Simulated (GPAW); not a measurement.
# Quasiparticle gap of RbH (Fm-3m) in GPAW

Aim: the G0W0 gap of RbH (Fm-3m) on LDA, step by step.

Method: LDA and many-body steps on it, plane waves, in GPAW 26.7.0.

The database entry behind the starting cell differs from later determinations by our own check (0.1 to 0.3 % short, probably kX units), so it need not match the best structure at ambient conditions.

## 1. Starting point

The structure is cubic, space group Fm-3m (No. 225). Conventional cell: a = 6.037 Å, b = 6.037 Å, c = 6.037 Å, α = 90.00°, β = 90.00°, γ = 90.00°. Rb has 6 H at 3.02 Å nearest. H has 6 Rb at 3.02 Å nearest. Farther neighbours are not listed.

The cell and positions come from the Crystallography Open Database and are kept as given unless a step says otherwise.

## 2. Ground state

This step: GPAW 26.7.0; DFT, LDA, plane waves, PAW.

The ground-state density comes first.

File run.py:

```python
import json
import numpy as np
from gpaw.mpi import world
from ase import Atoms
from gpaw import GPAW, PW, FermiDirac

atoms = Atoms(['Rb', 'H'],
    cell=[[0.0000000000, 3.0185000000, 3.0185000000],
      [3.0185000000, 0.0000000000, 3.0185000000],
      [3.0185000000, 3.0185000000, 0.0000000000]],
    scaled_positions=[[0.0000000000, 0.0000000000, 0.0000000000],
      [0.5000000000, 0.5000000000, 0.5000000000]],
    pbc=(True, True, True))
calc = GPAW(mode=PW(600),
    xc='LDA',
    kpts={'size': (8, 8, 8), 'gamma': True},
    occupations=FermiDirac(0.001),
    nbands=-7,
    convergence={'density': 1e-6, 'bands': -3},
    maxiter=100,
    txt='gs.txt')
atoms.calc = calc
res = {'energy': atoms.get_potential_energy()}
kpts = calc.get_ibz_k_points()
res['kpts'] = kpts
res['eigenvalues'] = [calc.get_eigenvalues(kpt=k) for k in range(len(kpts))]
res['n_electrons'] = calc.get_number_of_electrons()
calc.write('gs.gpw')

if world.rank == 0:
    with open('result.json', 'w') as f:
        json.dump(res, f, default=lambda x: x.tolist())
```

Launch:

```bash
mpirun -n 4 gpaw python run.py
```

Numbers of over 12 decimals in the logs are rounded to 6 here.

What it wrote:

```text
__  _  _
 | _ |_)|_||  |
 |__||  | ||/\| - 26.7.0

Input parameters:
  mode=PW(ecut=600.0),
  convergence={'density': 1e-06, 'bands': -3},
  kpts=MonkhorstPack(size=(8, 8, 8), gamma=True),
  maxiter=100,
  nbands=-7,
  occupations=Occupations(name='fermi-dirac', width=0.001, fixmagmom=False),
  xc=XC(name='LDA')
  [... matrices ...]
Diagonalizing LCAO Hamiltonian
Converting LCAO to pw mode

                H

       Rb

Atoms  # Å, Bohr magnetons
|   | symbol |        x |        y |        z |    initial magnetic moments |
| 0 |     Rb | 0.000000 | 0.000000 | 0.000000 | ( 0.0000,  0.0000,  0.0000) |
| 1 |      H | 3.018500 | 3.018500 | 3.018500 | ( 0.0000,  0.0000,  0.0000) |

Unit cell  # Å
| periodic |        x |        y |        z |  lengths |    angles |
|      yes | 0.000000 | 3.018500 | 3.018500 | 4.268804 | 60.000000 |
|      yes | 3.018500 | 0.000000 | 3.018500 | 4.268804 | 60.000000 |
|      yes | 3.018500 | 3.018500 | 0.000000 | 4.268804 | 60.000000 |

Number of symmetries: 48
Symmetry operations  # r_c * U_cc + t_c -> r_c
|    | kind |            matrix            |
|  0 |  σ   |  1, 0, 0,  1, 0,-1,  1,-1, 0 |
|  1 |  C2  |  1, 0, 0,  1,-1, 0,  1, 0,-1 |
|  2 |  E   |  1, 0, 0,  0, 1, 0,  0, 0, 1 |
|  3 |  σ   |  1, 0, 0,  0, 0, 1,  0, 1, 0 |
|  4 |  C4  |  1, 0,-1,  1, 0, 0,  1,-1, 0 |
|  5 |  S6  |  1, 0,-1,  1,-1, 0,  1, 0, 0 |
|  6 |  σ   |  1, 0,-1,  0, 1,-1,  0, 0,-1 |
|  7 |  C3  |  1, 0,-1,  0, 0,-1,  0, 1,-1 |
|  8 |  S6  |  1,-1, 0,  1, 0, 0,  1, 0,-1 |
|  9 |  C4  |  1,-1, 0,  1, 0,-1,  1, 0, 0 |
| 10 |  C3  |  1,-1, 0,  0,-1, 1,  0,-1, 0 |
| 11 |  σ   |  1,-1, 0,  0,-1, 0,  0,-1, 1 |
| 12 |  σ   |  0, 1, 0,  1, 0, 0,  0, 0, 1 |
| 13 |  C4  |  0, 1, 0,  0, 1,-1, -1, 1, 0 |
| 14 |  C3  |  0, 1, 0,  0, 0, 1,  1, 0, 0 |
| 15 |  S6  |  0, 1, 0, -1, 1, 0,  0, 1,-1 |
| 16 |  C2  |  0, 1,-1,  1, 0,-1,  0, 0,-1 |
| 17 |  σ   |  0, 1,-1,  0, 1, 0, -1, 1, 0 |
| 18 |  S4  |  0, 1,-1,  0, 0,-1,  1, 0,-1 |
| 19 |  C4  |  0, 1,-1, -1, 1, 0,  0, 1, 0 |
| 20 |  C3  |  0, 0, 1,  1, 0, 0,  0, 1, 0 |
| 21 |  σ   |  0, 0, 1,  0, 1, 0,  1, 0, 0 |
| 22 |  S6  |  0, 0, 1,  0,-1, 1, -1, 0, 1 |
| 23 |  C4  |  0, 0, 1, -1, 0, 1,  0,-1, 1 |
| 24 |  S4  |  0, 0,-1,  1, 0,-1,  0, 1,-1 |
| 25 |  C3  |  0, 0,-1,  0, 1,-1,  1, 0,-1 |
| 26 |  C2  |  0, 0,-1,  0,-1, 0, -1, 0, 0 |
| 27 |  S6  |  0, 0,-1, -1, 0, 0,  0,-1, 0 |
| 28 |  S4  |  0,-1, 1,  1,-1, 0,  0,-1, 0 |
| 29 |  C4  |  0,-1, 1,  0, 0, 1, -1, 0, 1 |
| 30 |  C2  |  0,-1, 1,  0,-1, 0,  1,-1, 0 |
| 31 |  σ   |  0,-1, 1, -1, 0, 1,  0, 0, 1 |
| 32 |  C3  |  0,-1, 0,  1,-1, 0,  0,-1, 1 |
| 33 |  S6  |  0,-1, 0,  0, 0,-1, -1, 0, 0 |
| 34 |  S4  |  0,-1, 0,  0,-1, 1,  1,-1, 0 |
| 35 |  C2  |  0,-1, 0, -1, 0, 0,  0, 0,-1 |
| 36 |  C2  | -1, 1, 0,  0, 1, 0,  0, 1,-1 |
| 37 |  S6  | -1, 1, 0,  0, 1,-1,  0, 1, 0 |
| 38 |  S4  | -1, 1, 0, -1, 0, 1, -1, 0, 0 |
| 39 |  C3  | -1, 1, 0, -1, 0, 0, -1, 0, 1 |
| 40 |  S6  | -1, 0, 1,  0, 0, 1,  0,-1, 1 |
| 41 |  C2  | -1, 0, 1,  0,-1, 1,  0, 0, 1 |
| 42 |  C3  | -1, 0, 1, -1, 1, 0, -1, 0, 0 |
| 43 |  S4  | -1, 0, 1, -1, 0, 0, -1, 1, 0 |
| 44 |  C2  | -1, 0, 0,  0, 0,-1,  0,-1, 0 |
| 45 |  i   | -1, 0, 0,  0,-1, 0,  0, 0,-1 |
| 46 |  σ   | -1, 0, 0, -1, 1, 0, -1, 0, 1 |
| 47 |  C2  | -1, 0, 0, -1, 0, 1, -1, 1, 0 |

BZ-sampling:
  Number of BZ points: 512
  Number of IBZ points: 29

  Monkhorst-Pack size: [8, 8, 8]
  Monkhorst-Pack shift: [0.0625, 0.0625, 0.0625]

K-points  # in reciprocal-cell coordinates
|     |                                coordinates |     weight |
|   0 | (  0.00000000,   0.00000000,   0.00000000) | 0.00195312 |
|   1 | (  0.12500000,   0.12500000,   0.00000000) | 0.01171875 |
|   2 | (  0.12500000,   0.12500000,   0.12500000) | 0.01562500 |
|   3 | (  0.25000000,   0.12500000,   0.12500000) | 0.02343750 |
|   4 | (  0.25000000,   0.25000000,   0.00000000) | 0.01171875 |
|   5 | (  0.25000000,   0.25000000,   0.12500000) | 0.04687500 |
|   6 | (  0.25000000,   0.25000000,   0.25000000) | 0.01562500 |
|   7 | (  0.37500000,   0.25000000,  -0.37500000) | 0.04687500 |
|   8 | (  0.37500000,   0.25000000,   0.12500000) | 0.04687500 |
|   9 | (  0.37500000,   0.25000000,   0.25000000) | 0.04687500 |
| ... |                                            |            |
|  28 | (  0.50000000,   0.50000000,   0.50000000) | 0.00781250 |

Plane wave coefficients: 1856
Cutoff: 600.0 eV

Spin-components: 1 (collinear spins)
Bands:           12
Projectors:      8
Spin-degeneracy: 2
Datatype:        complex128

  Storage: CPU
  Wave functions: 10_228_416 bytes (2_557_104 per core)
  Projectors: 16_194_992 bytes (4_048_748 per core)
  [... matrices ...]
Parallelization:
  kpt:    4
  domain: 1
  band:   1

Density:
  Valence electrons: 10.0
  Components: 1
  Grid points: [25 25 25]
  Charge: 0.0  # |e|

Potential:
  Grid points: [25 25 25]

species:
  Rb:
    name:    Rubidium
    Z:       37.0
    valence: 9
    core:    28
    charge:  0.0  # [|e|]
    compensation charges:
      type: gauss
      rc: 0.38  # [Å]
      lmax: 2
    cutoffs:
      filter: 2.43  # [Å]
      core: 1.99  # [Å]
    projectors
    | kind |    occ | energy [eV] | rcut [Å] |
    |   4s |  2.000 |     -31.956 |    1.376 |
    |   5s |  1.000 |      -2.362 |    1.376 |
    |   4p |  6.000 |     -16.035 |    1.270 |
    |    p |        |      11.177 |    1.270 |
    |    d |        |       0.000 |    1.217 |

    Using partial waves for Rb as LCAO basis

  H:
    name:    Hydrogen
    Z:       1.0
    valence: 1
    core:    0
    charge:  0.0  # [|e|]
    compensation charges:
      type: gauss
      rc: 0.15  # [Å]
      lmax: 2
    cutoffs:
      filter: 0.85  # [Å]
      core: 0.53  # [Å]
    projectors
    | kind |    occ | energy [eV] | rcut [Å] |
    |   1s |  1.000 |      -6.353 |    0.476 |
    |    s |        |      20.858 |    0.476 |
    |    p |        |       0.000 |    0.476 |

    Using partial waves for H as LCAO basis

Reference energy: -81018.885669  # eV

eigensolver:
  PPCG
  Converge bands: -3
  niter=2

density mixing:
  MSR1-Mixer
  Pratt-step length: 0.05
  Maximum mixing coefficient: 0.75
  Old densities: 10
  SVD Regularization: 0.005
  Good broyden scale: 1.0
  Trust region scale: 1.0
  Backstep threshold: 4.0
  History deletion threshold: 6.0
  Fourier metric: weight=20.0, sigma=0.015

occupation numbers:
  Fermi-Dirac:
    width: 0.0010  # eV

poisson solver:
  ecut: 4800.0  # eV

xc functional:
  name: None

Initialization done in: 0.852 s

convergence criteria:
- Maximum integral of absolute [dens]ity change: 1e-06 electrons / valence electron
- Maximum [total energy] change in last 3 cyles: 0.0005 eV / valence electron
- Maximum integral of absolute [eigenst]ate change: 4e-08 eV^2 / valence electron
maximum number of iterations: 100

SCF iterations
|iter     |     time |      energy | eigst |  dens |
|iter:   1|  |   -5.762144 | +2.03 |       |
|iter:   2|  |   -5.616579 | +0.72 | -0.95 |
|iter:   3|  |   -4.913171 | -0.32 | -0.98 |
|iter:   4|  |   -4.913176 | -1.16 | -1.64 |
|iter:   5|  |   -4.914362c| -3.10 | -1.96 |
|iter:   6|  |   -4.914382c| -4.50 | -2.96 |
|iter:   7|  |   -4.914382c| -6.21 | -3.75 |
|iter:   8|  |   -4.914382c| -7.12 | -4.34 |
|iter:   9|  |   -4.914382c| -7.90c| -5.54 |
|iter:  10|  |   -4.914382c| -8.52c| -5.97 |
|iter:  11|  |   -4.914382c| -8.91c| -7.26c|

Converged in 11 steps
SCF loop duration: 2.405 s (0.219 s/step)
Energy contributions relative to reference atoms: (reference = -81018.885669)
  [... matrices ...]
Energy contributions:
  Kinetic:           3.531277
  Coulomb:          -3.426435
  Zero:             -0.029321
  External:          0.000000
  Xc:               -4.989903
  Entropy:          -0.000000
  Spinorbit:         0.000000
  ----------------------------
  Free energy:      -4.914382
  Extrapolated:     -4.914382

dipole moment: (-22.969281, -22.969281, -22.969281)  # |e|*Ang

Fermi level: 1.280
Eigenvalues  # (at kpt = [0.000, 0.000, 0.000])
| band index |      eig [eV] | occ [0-2] |
|          0 |       -25.454 |     2.000 |
|          1 |        -9.357 |     2.000 |
|          2 |        -9.357 |     2.000 |
|          3 |        -9.357 |     2.000 |
|          4 |        -1.337 |     2.000 |
|          5 |         7.209 |     0.000 |
|          6 |         7.258 |     0.000 |
|          7 |         7.258 |     0.000 |
|          8 |         7.258 |     0.000 |
|          9 |         9.128 |     0.000 |
|         10 |         9.128 |     0.000 |
|         11 |        11.205 |     0.000 |

Gap: 2.536 eV
Transition (v -> c):
  (s=0, k=28, n=4, [0.50, 0.50, 0.50]) -> (s=0, k=28, n=5, [0.50, 0.50, 0.50])
No difference between direct/indirect transitions
# Writing to gs.gpw (mode='')
  [... matrices ...]
```

Elapsed: 4.9 s, on 4 MPI ranks of Arm Neoverse V2, shared host; peak memory 0.63 GiB.

This step gave:

```
total energy               : -4.914 eV
gap                        : 2.536 eV
k of the valence top       : 0.5, 0.5, 0.5
k of the conduction bottom : 0.5, 0.5, 0.5
least direct gap           : 2.536 eV
```

The gap is direct, at (0.500, 0.500, 0.500).

## 3. Empty states on the mesh, 4×4×4 mesh, 184 bands

The sums over transitions need many empty states on a uniform mesh; this step solves for them.

File run.py:

```python
import json
import numpy as np
from gpaw.mpi import world
from gpaw import GPAW

calc = GPAW('gs.gpw').fixed_density(kpts={'size': (4, 4, 4), 'gamma': True},
    parallel={'domain': 1, 'band': 1},
    txt='nscf.txt')
calc.diagonalize_full_hamiltonian(nbands=184)
calc.write('full.gpw', mode='all')
res = {}
kpts = calc.get_ibz_k_points()
res['kpts'] = kpts
res['eigenvalues'] = [calc.get_eigenvalues(kpt=k) for k in range(len(kpts))]
res['n_electrons'] = calc.get_number_of_electrons()

if world.rank == 0:
    with open('result.json', 'w') as f:
        json.dump(res, f, default=lambda x: x.tolist())
```

Launch:

```bash
mpirun -n 4 gpaw python run.py
```

What it wrote:

```text
Diagonalizing LCAO Hamiltonian
Converting LCAO to pw mode
convergence criteria:
- Maximum integral of absolute [eigenst]ate change: 4e-08 eV^2 / valence electron
maximum number of iterations: 100

SCF iterations
|iter     |     time |      energy | eigst |  dens |
|iter:   1|  |             | +1.94 |       |
|iter:   2|  |             | +0.61 |       |
|iter:   3|  |             | -0.12 |       |
[...]
|iter:   7|  |             | -5.32 |       |
|iter:   8|  |             | -6.66 |       |
|iter:   9|  |             | -7.94c|       |
SCF steps: 9
  __  _  _
 | _ |_)|_||  |
 |__||  | ||/\| - 26.7.0

Input parameters:
  mode=PW(ecut=600.0),
  convergence={'density': 1e-06, 'bands': -3},
  gpts=array([25, 25, 25]),
  kpts=MonkhorstPack(size=(4, 4, 4), gamma=True),
  maxiter=100,
  nbands=12,
  occupations=Occupations(name='fermi-dirac', width=0.001, fixmagmom=False),
  parallel={'domain': 1, 'band': 1},
  xc=XC(name='LDA')
Matrix size: 1837x1837
# Writing to full.gpw (mode='all')
  [... matrices ...]

timing:  # [seconds]
  Total: 10.925  # ━━━━━━━━━━━━━━━━━━━━━━━━━━━━━━━━━━━━━━━━━━━━━━━━━━━━━━━━━━
```

Run time: 14 s. Hardware: 4 MPI ranks; peak memory 1.7 GiB.

This step gave:

| Property | Result |
| --- | --- |
| gap | 2.536 eV |
| k of the valence top | 0.5, 0.5, 0.5 |
| k of the conduction bottom | 0.5, 0.5, 0.5 |
| least direct gap | 2.536 eV |
| k points computed | 8 |
| lowest point of the top converged band, above the valence top | 120.1991 eV |

On this mesh the gap is 2.536 eV.

## 4. Screening and self-energy, 4×4×4 mesh, 174 bands, screening to 125 eV

Now the one-shot GW correction: screening in the RPA, then the self-energy of the levels asked for.

This step: G0W0 on LDA, plane waves, PAW.

File run.py:

```python
import json
import numpy as np
from gpaw.mpi import world
from gpaw.response.g0w0 import G0W0

gw = G0W0('full.gpw',
    filename='gw',
    kpts=[0, 7],
    bands=(3, 7),
    ecut=125,
    nbands=174,
    integrate_gamma='WS',
    ppa=True)
gw.calculate()
res = {mode: {k: v for k, v in r.items() if k != 'sigma_eskwn'}
       for mode, r in gw.all_results.items()}

if world.rank == 0:
    with open('result.json', 'w') as f:
        json.dump(res, f, default=lambda x: x.tolist())
```

Launch:

```bash
mpirun -n 4 gpaw python run.py
```

What it wrote:

```text
Using integrator: PointIntegrator
FrequencyGridDescriptor(from 0.000+0.000j to 0.000+27.211j eV, 2 points)
Nonperiodic BCs:  [False False False]
Using integrator: PointIntegrator
FrequencyGridDescriptor(from 0.000+0.000j to 0.000+27.211j eV, 2 points)
Nonperiodic BCs:  [False False False]
  ___  _ _ _
 |   || | | |
 | | || | | |
 |__ ||_____|
 |___|

BZ k-points: Symmetries present (total): 48

  [... matrices ...]
64 k-points: 4 x 4 x 4 Monkhorst-Pack grid + [1/8,1/8,1/8]
8 k-points in the irreducible part of the Brillouin zone
       k-points in crystal coordinates                weights
   0:     0.00000000    0.00000000    0.00000000          1/64
   1:     0.25000000    0.25000000    0.00000000          6/64
   2:     0.25000000    0.25000000    0.25000000          8/64
   3:     0.50000000    0.25000000   -0.25000000          6/64
   4:     0.50000000    0.25000000    0.25000000         12/64
   5:     0.50000000    0.50000000    0.00000000          3/64
   6:     0.50000000    0.50000000    0.25000000         24/64
   7:     0.50000000    0.50000000    0.50000000          4/64

Distributing spins, k-points and bands (1 x 2 x 4) over 4 processes
Number of blocks: 1

Quasi particle states:
k-points (IBZ indices): [0, 7]
Band range: (3, 7)
  [... matrices ...]
Computational parameters:
Plane wave cut-off: 125 eV
Number of bands: 174
Coulomb cutoff: None
Broadening: 0.1 eV

fxc modes: GW
Kernel: RPA
Using Godby-Needs plasmon-pole approximation:
  Fitting energy: i*E0, E0 = 1.000 Hartree
Summing all q:

Calculating screened Coulomb potential
No Coulomb truncation
FrequencyGridDescriptor(from 0.000+0.000j to 0.000+27.211j eV, 2 points)
Removing empty qpoint cache files...

Calculating chi0 body with:
    Ground state adapter containing:
    Number of spins: 1
    Number of kpoints: 64
    Number of irreducible kpoints: 8
    Number of completely occupied states: 5
    Number of partially occupied states: 5
    Occupied states memory: 1.192093 M / cpu

    Linear response parametrization:
    q_c: [0.0, 0.0, 0.0]
    Number of frequency points: 2
    Planewave cutoff: 125.0
    Number of bands: 174
    Number of planewaves: 169
    Broadening (eta): 1e-06
    comm.size: 4
    kncomm.size: 4
    blockcomm.size: 1

    Memory estimate of potentially large arrays:
        chi0_wGG: 0.871613 M / cpu
Integrating chi0 body.

Symmetries of q_c:
    Direct symmetries (Uq -> q): 48
    Indirect symmetries (TUq -> q): 0
In total 48 allowed symmetries.

  [... matrices ...]
8 groups of equivalent kpoints. 87.5% reduction.

Integral kind: response function
Integrating chi0 head and wings.

Symmetries of q_c:
    Direct symmetries (Uq -> q): 48
    Indirect symmetries (TUq -> q): 0
In total 48 allowed symmetries.

  [... matrices ...]
8 groups of equivalent kpoints. 87.5% reduction.

Integral kind: response function wings

Calculating chi0 body with:
    Ground state adapter containing:
    Number of spins: 1
    Number of kpoints: 64
    Number of irreducible kpoints: 8
    Number of completely occupied states: 5
    Number of partially occupied states: 5
    Occupied states memory: 1.192093 M / cpu

[... the further q-points ...]

Results:
f:      Occupation numbers
eps:     KS-eigenvalues [eV]
vxc:     KS vxc [eV]
exx:     Exact exchange [eV]
sigma:   Self-energies [eV]
dsigma:  Self-energy derivatives
Z:       Renormalization factors
qp:      QP-energies [eV]

k-point 0 (0): (0.000, 0.000, 0.000)                GW
band       f     eps     vxc     exx   sigma  dsigma       Z      qp
                                                                   GW
   3   1.000  -9.357 -19.559 -25.020   2.850  -0.259   0.794 -11.431
   4   1.000  -1.337  -8.793 -12.533   1.585  -0.266   0.790  -3.039
   5   0.000   7.209  -9.516  -4.962  -3.605  -0.239   0.807   7.975
   6   0.000   7.258  -9.256  -4.010  -3.505  -0.192   0.839   8.720

k-point 1 (7): (0.500, 0.500, 0.500)                GW
band       f     eps     vxc     exx   sigma  dsigma       Z      qp
                                                                   GW
   3   1.000  -9.416 -19.444 -24.911   2.851  -0.256   0.796 -11.499
   4   1.000   0.666 -10.611 -13.997   1.281  -0.252   0.799  -1.015
   5   0.000   3.202  -7.507  -3.417  -3.019  -0.177   0.850   4.112
   6   0.000   6.686  -9.068  -4.113  -3.337  -0.191   0.839   8.045
```

It took 39 s on 4 MPI ranks; peak memory 1.1 GiB; 2.6 min of CPU time.

This step gave:

```
G0W0 gap on the points computed              : 5.127 eV
least direct G0W0 gap on the computed points : 5.127 eV
Z at the valence top                         : 0.7986
Z at the conduction bottom                   : 0.8499
starting gap on the mesh                     : 2.536 eV
k of the valence top                         : 0.5, 0.5, 0.5
k of the conduction bottom                   : 0.5, 0.5, 0.5
```

The gap on the mesh goes from 2.54 eV to 5.13 eV, a correction of +2.59 eV.

Limits: finite bands, cutoff and mesh; no spin-orbit coupling. v1 is the top filled band, c1 the lowest empty one. Levels before and after the correction, in eV, zero at the valence-band top of each column:

```
           conduction bottom  valence top
Kohn-Sham               2.54         0.00
     G0W0               5.13         0.00
```

```
                      level  energy (eV)
Kohn-Sham  (0.5 0.5 0.5) v2      -10.081
Kohn-Sham  (0.5 0.5 0.5) v1        0.000
Kohn-Sham  (0.5 0.5 0.5) c1        2.536
Kohn-Sham  (0.5 0.5 0.5) c2        6.021
     G0W0  (0.5 0.5 0.5) v2      -10.484
     G0W0  (0.5 0.5 0.5) v1        0.000
     G0W0  (0.5 0.5 0.5) c1        5.127
     G0W0  (0.5 0.5 0.5) c2        9.060
```

## 5. Where the time went

Times are wall times on 4 MPI ranks of Arm Neoverse V2, shared host, good to a factor of about two.

```
                     step   time  share  memory (GiB)
             ground state  4.9 s    8 %          0.63
 empty states on the mesh   14 s   24 %           1.7
screening and self-energy   39 s   68 %           1.1
```

## 6. Summary of results

```
LDA gap              : 2.54 eV, direct
G0W0 gap on the mesh : 5.13 eV
GW settings          : 4×4×4 mesh, 174 bands, screening to 125 eV, Godby-Needs plasmon pole
known limits         : not at the basis limit; no spin-orbit coupling
```

G0W0 moves the gap on the mesh from 2.54 eV to 5.13 eV (+2.59 eV), with Z of 0.80 and 0.85 at the edges. Only 2 of the mesh's irreducible points were corrected, so a valley elsewhere could overtake. The dearest step here is «screening and self-energy». Bands and cutoff are finite, so the gap is not at the basis limit. The miss can reach some tenths of an eV and take either sign; the mesh is an error of its own. These stock PAW sets were not made for GW. In the G0W0 run levels were corrected at 2 k points alone, so a gap called «on the mesh» is the least over those, and an edge elsewhere would be missed. The many-body steps are scalar-relativistic: spin-orbit coupling is not in them.

[Paths, hosts, dates, memory and timing lines, banners, echoed tables and standing remarks are left out of the program output.]

[Logs are printed without paths, hosts, clocks, repeated set-up lines and the standing remarks that a program may print on its own settings, such as how far it seeks lower states.]

[Runs of the session that timed out or met a known fault of the program may be left out.]

[Hosts, paths, dates, database ids (printed as entryN), source tags and the programs' standing remarks are cut or masked in the printed files.]
